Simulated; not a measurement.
# The complex V_C-V_C in C (Fd-3m) at charge +2, part 2 of 2

Wanted: the geometry of V_C-V_C at charge +2 in C (Fd-3m), and the states that it brings. We take a cell of 128 host atoms with 2 C taken out.

Plane-wave PAW DFT, PBEsol; relaxation and single points of a defect supercell at fixed charge in a uniform background.

So far: Starting point; Relaxing the atoms, PBEsol.

## (3) Single point on the relaxed structure

Level of this step: plane-wave PAW DFT, PBEsol; single point of a charged defect supercell on the structure relaxed with PBEsol; PAW set soft_1.

The relaxed structure is kept and the sampling changed to a 2×2×2 shifted mesh. This run also reports how far each state near the gap is spread.

The sampling is now a 2×2×2 shifted mesh.

The input, qp2.point/input.yaml:

```yaml
crystal:
  checkpoint: "../qp2.relax.run"
  host: checkpoint
total_charge: 2
basis:
  ecutwfc: 420
  xc_grid: 2
hamiltonian:
  xc: pbesol
  pseudopotentials: { kind: paw, paw: { folder: soft_1 }, xc_functional: pbe }
kpoints:
  mp_grid: { grid: [2, 2, 2], shift: [0.5, 0.5, 0.5] }
scf:
  occupations: { method: fermi_dirac, width: 0.01 }
  max_iter: 100
output:
  forces: true
  eigenvalues: true
  charged_corrections:
    epsilon: 5.87
    static_epsilon: 5.87
    defect_position: [0.40625, 0.53125, 0.53125]
  eigenstates: { localisation: true }
  populations: true
checkpoint:
  read: "../qp2.relax.run"
  write: "../qp2.point.run"
  compress: false
  write_wavefunctions: false
  write_every: 100000
```

On the command line:

```
> dft run input.yaml --threads 4 --pin off --max-ram 15073MiB --backend cpu --events-out ev --progress --plain --runs-dir out
```

Numbers of over 12 decimals in the logs are rounded to 6 here.

What it wrote:

```text
[...]
crystal.checkpoint: the structure is that of <dir>, a `relax` run, at its step 7: its result, under pbesol at a charge of 2 e; 126 atoms read, 0 with a starting moment; crystal.structure_sha256 for this input is
[...]
Crystal: 126 atoms, lattice volume = 718.100 Å³
Basis set: ecut = 420 eV, 14163 PW (Γ), exchange–correlation on 144×144×144 points (8 copies of the dense FFT grid, shifted against one another)
Bands: 377, of which v1, the nominal top of the filled ones, is band 251 counted from 1 (250 counted from 0)
Symmetry: 1 space group operations
[...]
k-points: 4 of 8 (time reversal used)
[...]
SCF iter   6: F=-31098.973768 eV  HF=-31098.973768 eV  |F-HF|=1.82e-11  |Δ(HF+E_count)|=   3.22e-8  Δρ=9.87e-7  dr2=1.09e-8  ethr=1.99e-11  ⟨swp⟩=13.0  Hψ=7884  notcnv=0
SCF 1 converged in 6 iterations: F = -31098.973768 eV  dr2 = 1.09e-8
[...]
SCF converged after 6 iterations
Free energy (F): -31098.973768 eV
[...]
Internal energy: -31098.973768 eV  (E = F + TS)
E sigma→0 (E₀):  -31098.973768 eV
Fermi energy:    13.314652 eV
[...]
--- Forces (eV/Å), atoms counted from 1 ---
  atom   1  C      0.03167624     0.04058486     0.04328727
  atom   2  C     -0.04243588    -0.04013708    -0.03910211
  [... 45 atoms left out ...]
  atom  48  C      0.01526867     0.10817717    -0.13032647
  [... 4 atoms left out ...]
  atom  53  C      0.20535551     0.05119572     0.04798100
  atom  54  C      0.03206563    -0.12108524     0.08841487
  [... 5 atoms left out ...]
  atom  60  C      0.03845082     0.08883092    -0.12127067
  [... 15 atoms left out ...]
  atom  76  C     -0.05139837    -0.02999244     0.03826074
  atom  77  C     -0.03106072    -0.08679977     0.12047555
  atom  78  C     -0.02006658     0.12829659    -0.10744190
  [... 3 atoms left out ...]
  atom  82  C     -0.05205562     0.03800031    -0.02917671
  atom  83  C     -0.03082508     0.11682701    -0.08966288
  atom  84  C     -0.20829730    -0.05293023    -0.05365475
  [... 42 atoms left out ...]
  max |Σ_I F_I| component: 2.08e-6 eV/Å
--- Charged-cell corrections in eV (Makov–Payne, q = +2.000 e, ε = 5.870) ---
[...]
E_corr1          = +1.582420  (monopole, q²α_M/2εL)
[...]
--- Band table (eV) ---
[...]
[... further k-points left out ...]
--- Löwdin populations: 126 sites ---
  site symbol       q [e]
     0      C      3.9756
     1      C      3.9759
  [... 45 atoms left out ...]
    47      C      3.9667
  [... 4 atoms left out ...]
    52      C      3.9431
    53      C      3.9441
  [... 5 atoms left out ...]
    59      C      3.9443
  [... 15 atoms left out ...]
    75      C      3.9663
    76      C      3.9443
    77      C      3.9667
  [... 3 atoms left out ...]
    81      C      3.9663
    82      C      3.9443
    83      C      3.9429
  [... 42 atoms left out ...]
  spilling = 0.003477 (of n_electrons = 502.000000)
```

Run time: 87 s. Hardware: 4 threads of Arm Neoverse V2, shared host; peak memory 4.9 GiB; 5.7 min of CPU time.

Under PBEsol at a 2×2×2 shifted mesh the largest force component on this structure is 0.21 eV/Å, so it isn't at rest in these settings.

From eigenstates.tsv, first k-point; energies on the run's zero. The participation number counts the atoms that a state is spread over, of 126; bands count from 0.

```
spin  band  energy (eV)  occupation  participation  largest share on  share
both   245       11.777        2.00           85.5               C77   0.03
both   246       11.843        2.00          109.5                C2   0.02
both   247       12.081        2.00           58.1               C53   0.06
both   248       12.287        2.00           99.0               C77   0.03
both   249       12.682        2.00          102.6               C54   0.02
both   250       12.876        2.00          118.7               C53   0.01
both   251       13.909        0.00           11.8               C53   0.19
both   252       14.016        0.00           12.7               C60   0.14
both   253       14.555        0.00           11.9               C53   0.19
both   254       14.872        0.00           12.3               C77   0.14
both   255       17.840        0.00          105.4               C43   0.01
```

Under PBEsol at the first k-point of a 2×2×2 shifted mesh, the highest filled state is spread over 119 of 126 atoms, and the lowest empty one, 1.03 eV above it, is spread over 12 of 126 atoms.

Valence electrons by atom (Löwdin), nearest atoms first, with the excess over far atoms of the same element, which can also hold differences between inequivalent host sites (the log counts sites from 0):

```
atom  distance from the centre (Å)  electrons  excess
 C77                          2.05      3.944  -0.030
 C83                          2.05      3.944  -0.030
 C54                          2.05      3.944  -0.030
 C53                          2.05      3.943  -0.031
 C60                          2.05      3.944  -0.030
 C84                          2.06      3.943  -0.031
 C78                          2.59      3.967  -0.007
 C76                          2.59      3.966  -0.008
```

From the caveats of place-levels on the PBEsol run of this state at a 2×2×2 shifted mesh, each cut to its opening words:

- charge +2: it parts from the run at its places by a charge that spreads by about 1.6 Å along one vector (1.4 Å or more is wide), by its potential at epsilon 5.87, taken [...]
- charge +2: a band-filling correction moves a carrier to the host's band edge, which changes its energy by -0.273 eV

## (4) Summary of results

| Property | Result |
| --- | --- |
| charge | +2 |
| total moment | none, the run has no spin polarisation |
| energy gained in the first finished relaxation of this state as set up | 8.50 eV, from the randomly displaced start |
| largest displacement from the ideal sites | 0.12 Å |
| atoms nearest to the centre | C 2.05, C 2.05, C 2.05, C 2.05, C 2.05, C 2.06 Å |
| highest filled state at the first k-point | spread over 119 of 126 atoms |
| lowest empty state at the first k-point | 1.03 eV above it, spread over 12 of 126 atoms |

In words: At charge +2 the cell relaxes by 8.50 eV from its start (a figure that depends in part on that start) in its first finished relaxation; after the last one (PBEsol) atoms stand up to 0.12 Å from the ideal sites; at the first k-point the highest filled state is spread over 119 of 126 atoms and the lowest empty one lies 1.03 eV above it. place-levels (PBEsol) holds charge +2 at 0 μB (lowest) and 2 μB (0.96 eV over the lowest), and puts (+2/+1) at 0.00 eV (with band filling) above the valence top, with a gap of 4.02 eV. The energy fell by 8.500 eV from the randomly displaced start; against the sites as typed, C84 ends farthest off, by 0.12 Å, once the mean shift is taken out. Against a neutral run at the same places, place-levels reads the difference in charge as wide (1.64 Å where it is widest against the cell, wide from 1.42 Å); the carrier so read can be that of either run. Under PBEsol at a 2×2×2 shifted mesh, the place-levels run that reads this state adds a band-filling term of -0.27 eV, which it does where it finds carriers beyond a band edge of the host. Keep in mind: PBEsol makes the gap too small and tends to spread out bound carriers; force components of up to 0.21 eV/Å remain in a run at the final settings.

[Logs are printed without paths, hosts, clocks, repeated set-up lines and the standing remarks that a program may print on its own settings, such as how far it seeks lower states.]

[Hosts, paths, dates, database ids (printed as entryN), source tags and the programs' standing remarks are cut or masked in the printed files.]

[A defect's name tells the site on which it was built; relaxed atoms can leave that site.]

[For some hosts the program warned that the k-mesh of the response run may be too coarse for force constants and the static dielectric constant; such warnings are not shown here.]
